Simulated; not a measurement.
# BaO: pressure against volume, fitted and tested on a withheld row

The database entry behind the starting cell differs from later determinations by our own check (about 0.7 % short), so it need not match the best structure at ambient conditions.

System: BaO, 1 Ba and 1 O in the cell, space group Fm-3m. From the study “BaO (Fm-3m): a volume series of phonon spectra”.

Method: DFT LDA, scalar-relativistic, plane waves, PAW; PAW set soft_1. Settings shared by all rows: cutoff 420 eV, 8×8×8 k-mesh, fixed occupations, search for lower states off, PAW set soft 1.

Each row is one run; the cell is scaled evenly and the fractional positions agree within 0.0002.

Computed values, one withheld (times on 8 threads of Arm Neoverse V1, shared host):

```csv
volume (Å³/atom),pressure (GPa),time
19.457,2.787,0.46 s
19.758,1.333,0.41 s
20.36,-1.234,0.97 s
20.661,?,0.42 s
21.062,-3.735,0.43 s
```

**Question.** Fit the rows given and predict the pressure at volume = 20.661 Å³/atom.

**Law.** The bulk modulus is B = −dP/d ln V, and it changes with volume, so the pressure is fitted as a parabola in u = ln(V/20.36). In symbols, P = c0 + c1 u + c2 u², with pressure in GPa.

**Fit.** Least squares on 4 rows gives c0 = -1.23657, c1 = -80.082 and c2 = 188.763.

```csv
volume (Å³/atom),u,computed,fit,computed − fit
19.457,-0.045365,2.787,2.7848,0.0022
19.758,-0.030014,1.333,1.3370,-0.0040
20.36,0,-1.234,-1.2366,0.0026
21.062,0.033898,-3.735,-3.7343,-0.0007
```

At V = 20.36, where u = 0, the slope gives B = −dP/d ln V = 80.1 GPa. The fit crosses zero pressure at u = -0.0149, V = 20.06 Å³/atom.

**Prediction.** At volume = 20.661 Å³/atom, u = 0.014676, so the law predicts -2.3712 GPa. The computed value is -2.367 GPa, 0.0042 above the prediction (0.2 % of it). The row lies between fitted rows, so this is an interpolation.

[Logs are printed without paths, hosts, clocks, repeated set-up lines and the standing remarks that a program may print on its own settings, such as how far it seeks lower states.]

[Hosts, paths, dates, database ids (printed as entryN), source tags and the programs' standing remarks are cut or masked in the printed files.]

[A step with changed settings may run another functional than the one named; its input shows which.]
